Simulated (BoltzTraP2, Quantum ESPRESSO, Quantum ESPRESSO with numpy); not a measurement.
# What limits the mobility in AlAs, part 2 of 2

Aim: how strongly do carriers in AlAs couple to the lattice, and what mobility can be expected?

Quantum ESPRESSO 7.5; DFT PBE, scalar-relativistic, plane waves, PseudoDojo norm-conserving pseudopotentials.

So far. Step 5 (Zone-centre phonons and dielectric response): The sum of the Born charges reaches 0.07 e in its largest component instead of zero, a small numerical miss. Step 6 (dynmat.x): The highest mode in this list at Γ, 361.0 cm⁻¹, is mostly motion of Al (74 % of the kinetic energy). The infrared spectrum is led by the line at 361 cm⁻¹ (T_2 G_15 P_4 I+R).

## (8) Models fed with these numbers

The masses and dielectric data now enter closed formulas: Feynman's polaron for polar coupling, and, with the potentials and the stiffness, relaxation times for acoustic, polar and impurity scattering.

This step: DFT PBE, scalar-relativistic, plane waves, PseudoDojo norm-conserving pseudopotentials (Quantum ESPRESSO with numpy post-processing).

Numbers from this step:

| Property | Result |
| --- | --- |
| electron hydrogenic level | 31.7 meV, effective-mass donor or acceptor, conductivity mass and static constant |
| electron bohr radius | 19.5 Å |
| hole hydrogenic level | 47.1 meV, effective-mass donor or acceptor, conductivity mass and static constant |
| hole bohr radius | 13.1 Å |
| Fröhlich estimate of the gap shift | -21.5 meV, zero-point, weak-coupling estimate |
| Wannier exciton binding | 27.1, 19 meV, with eps_inf and with eps_static |

Parabolic valleys; elastic rates added, polar scattering with in-scattering (Rode's ladder). Electrons at 300 K, model:

| n = N_ionised (cm^-3) | mobility (cm²/Vs) | \|S\| (uV/K) | conductivity (S/cm) | power factor (uW/cm K²) |
| --- | --- | --- | --- | --- |
| 1.00e15 | 990 | 1004 | 0.159 | 0.16 |
| 1.00e16 | 929 | 809 | 1.49 | 0.974 |
| 1.00e17 | 713 | 624 | 11.4 | 4.45 |
| 1.00e18 | 404 | 455 | 64.7 | 13.4 |
| 1.00e19 | 243 | 275 | 389 | 29.4 |
| 1.00e20 | 165 | 110 | 2640 | 32 |

Parabolic valleys; elastic rates added, polar scattering with in-scattering (Rode's ladder). Holes at 300 K, model:

| n = N_ionised (cm^-3) | mobility (cm²/Vs) | \|S\| (uV/K) | conductivity (S/cm) | power factor (uW/cm K²) |
| --- | --- | --- | --- | --- |
| 1.00e15 | 217 | 1125 | 0.0348 | 0.044 |
| 1.00e16 | 213 | 928 | 0.341 | 0.294 |
| 1.00e17 | 193 | 737 | 3.1 | 1.68 |
| 1.00e18 | 144 | 557 | 23.1 | 7.17 |
| 1.00e19 | 93.3 | 379 | 149 | 21.5 |
| 1.00e20 | 73.5 | 187 | 1180 | 41 |

Isotropic Froehlich model, one effective LO mode; binding, v, w, mass and radius near 0 K, while the mobility takes v and w at 300 K. Polarons, by row:

| carrier | Froehlich alpha | alpha hw (meV) | Feynman binding energy (meV) | v | w | model mass v²/w² (band masses) | radius (Å) | Hellwarth mobility at 300 K (cm²/Vs) |
| --- | --- | --- | --- | --- | --- | --- | --- | --- |
| electron | 0.17 | 8.32 | 8.37 | 2.96 | 2.93 | 1.03 | 91.1 | 720 |
| hole | 0.27 | 13.2 | 13.3 | 2.97 | 2.91 | 1.04 | 45.4 | 300 |

300 K, model. Table of mobility by carriers; values in cm²/Vs:

| carriers (cm^-3) | electron, mobility | hole, mobility |
| --- | --- | --- |
| 1.0e15 | 990 | 217 |
| 1.0e16 | 929 | 213 |
| 1.0e17 | 713 | 193 |
| 1.0e18 | 404 | 144 |
| 1.0e19 | 243 | 93.3 |
| 1.0e20 | 165 | 73.5 |

Models at n = N_ionised = 1e16 cm^-3; no intervalley or optical deformation scattering. Table of electron mobility by temperature; values in cm²/Vs:

| temperature (K) | Hellwarth polaron | acoustic | polar optical | impurity | total |
| --- | --- | --- | --- | --- | --- |
| 100 | 14600 | 42000 | 75400 | 15700 | 7470 |
| 150 | 3090 | 22900 | 10500 | 25100 | 4250 |
| 200 | 1480 | 14900 | 3620 | 35400 | 2250 |
| 300 | 720 | 8090 | 1160 | 58000 | 929 |
| 400 | 502 | 5250 | 656 | 83000 | 558 |
| 500 | 400 | 3760 | 471 | 1.1e5 | 408 |
| 700 | 302 | 2270 | 330 | 1.7e5 | 281 |

Models at n = N_ionised = 1e16 cm^-3; no intervalley or optical deformation scattering. Table of hole mobility by temperature; values in cm²/Vs:

| temperature (K) | Hellwarth polaron | acoustic | polar optical | impurity | total |
| --- | --- | --- | --- | --- | --- |
| 100 | 6090 | 2160 | 32000 | 14400 | 1420 |
| 150 | 1280 | 1180 | 4460 | 23400 | 767 |
| 200 | 614 | 765 | 1540 | 33300 | 449 |
| 300 | 300 | 416 | 494 | 55400 | 213 |
| 400 | 209 | 270 | 278 | 79900 | 133 |
| 500 | 167 | 194 | 200 | 1.1e5 | 95.8 |
| 700 | 126 | 117 | 140 | 1.6e5 | 61.3 |

Formulas: α = (e²/4πε₀ħ)(1/ε∞ − 1/ε₀)√(m/2ħω) with the density-of-states mass of one valley; Feynman's variational v and w at temperature (Ōsaka), with Hellwarth's mobility on the conductivity mass; acoustic rate ∝ D² kT g(E)/C; Brooks–Herring impurities; elastic rates added at each energy, and the polar term solved with its in-scattering on Rode's ladder of energies E ± ħω; hydrogenic level 13.6 eV · m/ε₀² on the conductivity mass. The relaxation-time rows were computed again from the same inputs, since a first pass had left out the in-scattering and read low.

The models took:

| Property | Result |
| --- | --- |
| masses from | DFT PBE, scalar-relativistic, plane waves, PseudoDojo norm-conserving pseudopotentials  |
| coupling from | DFT PBE, scalar-relativistic, plane waves, PseudoDojo norm-conserving pseudopotentials  |
| ε∞ | 9.741  |
| ε static | 11.65  |
| LO energy | 48.96 meV, effective (Hellwarth-Biaggio B) |
| longitudinal modulus | 135.6 GPa |
| potential reference | deepest semicore band  |
| electron DOS mass | 0.366 m_e, one valley and band |
| electron conductivity mass | 0.317 m_e |
| electron valleys or bands | 3  |
| electron deformation potential | 3.82 eV (0.5 at least) |
| hole DOS mass | 0.923 m_e, one valley and band |
| hole conductivity mass | 0.47 m_e |
| hole valleys or bands | 3  |
| hole deformation potential | 6.91 eV (0.5 at least) |

## (9) What came out

| Quantity | Value |
| --- | --- |
| electron polaron | α = 0.17, binding 8.37 meV, Hellwarth mobility (polar modes) 720 cm²/Vs at 300 K |
| hole polaron | α = 0.27, binding 13.3 meV, Hellwarth mobility (polar modes) 300 cm²/Vs at 300 K |
| electron mobility, model, 300 K, 1e17 cm⁻³ | 713 cm²/Vs |
| hole mobility, model, 300 K, 1e17 cm⁻³ | 193 cm²/Vs |
| electron hydrogenic level | 31.7 meV, effective-mass donor or acceptor, conductivity mass and static constant |
| electron bohr radius | 19.5 Å |
| hole hydrogenic level | 47.1 meV, effective-mass donor or acceptor, conductivity mass and static constant |
| hole bohr radius | 13.1 Å |
| Fröhlich estimate of the gap shift | -21.5 meV, zero-point, weak-coupling estimate |
| Wannier exciton binding | 27.1, 19 meV, with eps_inf and with eps_static |

**Reading.** The relaxation-time mobilities include in-scattering, computed again from the inputs after a first pass without it. Both carriers couple weakly to the polar modes (α under 1), and a band picture holds. The continuum model cannot tell whether a carrier traps itself on a few atoms, as holes do in many halides and oxides. Two models stand side by side: the polaron model dresses the carrier and counts polar modes alone, while the relaxation-time model keeps the bare mass and adds acoustic and impurity scattering, so their mobilities need not agree. Hellwarth's formula also reads low where kT is well under the phonon energy, by about 3kT/2ħω. For electrons at 300 K and 1e16 cm⁻³ the polar optical scattering limits the model's mobility. For holes at 300 K and 1e16 cm⁻³ the acoustic scattering limits the model's mobility. These are closed-form models on parabolic, isotropic bands, good for trends. They leave out intervalley, optical deformation and piezoelectric scattering, so where polar coupling is weak the mobilities can be several times too high, for holes up to ten times. Semilocal functionals usually give gaps that are too small, and light masses that are too light along with them. Spin–orbit coupling is left out, which can shift and split bands of the heavier elements.

Wall times in the study that this comes from, which may hold more runs than are used here (PBE, AlAs, 2 atoms, cutoff 84 Ry), on shared hosts:

| program | run | k-mesh | hardware | runs | wall time |
| --- | --- | --- | --- | --- | --- |
| Quantum ESPRESSO's pw.x | SCF | 8×8×8 | 8 MPI ranks of Arm Neoverse N1 | 1 | 14 s |
| Quantum ESPRESSO's pw.x | bands at fixed density | – | 8 MPI ranks of Arm Neoverse N1 | 1 | 67 s |
| Quantum ESPRESSO's ph.x | phonons by linear response | 8×8×8 | 8 MPI ranks of Arm Neoverse N1 | 1 | 4 min |
| Quantum ESPRESSO's dynmat.x | zone-centre modes, IR and Raman | 8×8×8 | 1 thread of Arm Neoverse N1 | 2 | 0.55 s each |

Each time is that of one step. Some steps read the files of earlier runs, which need not all be listed here.

[Hosts, paths, dates, database ids (printed as entryN), source tags and the programs' standing remarks are cut or masked in the printed files.]
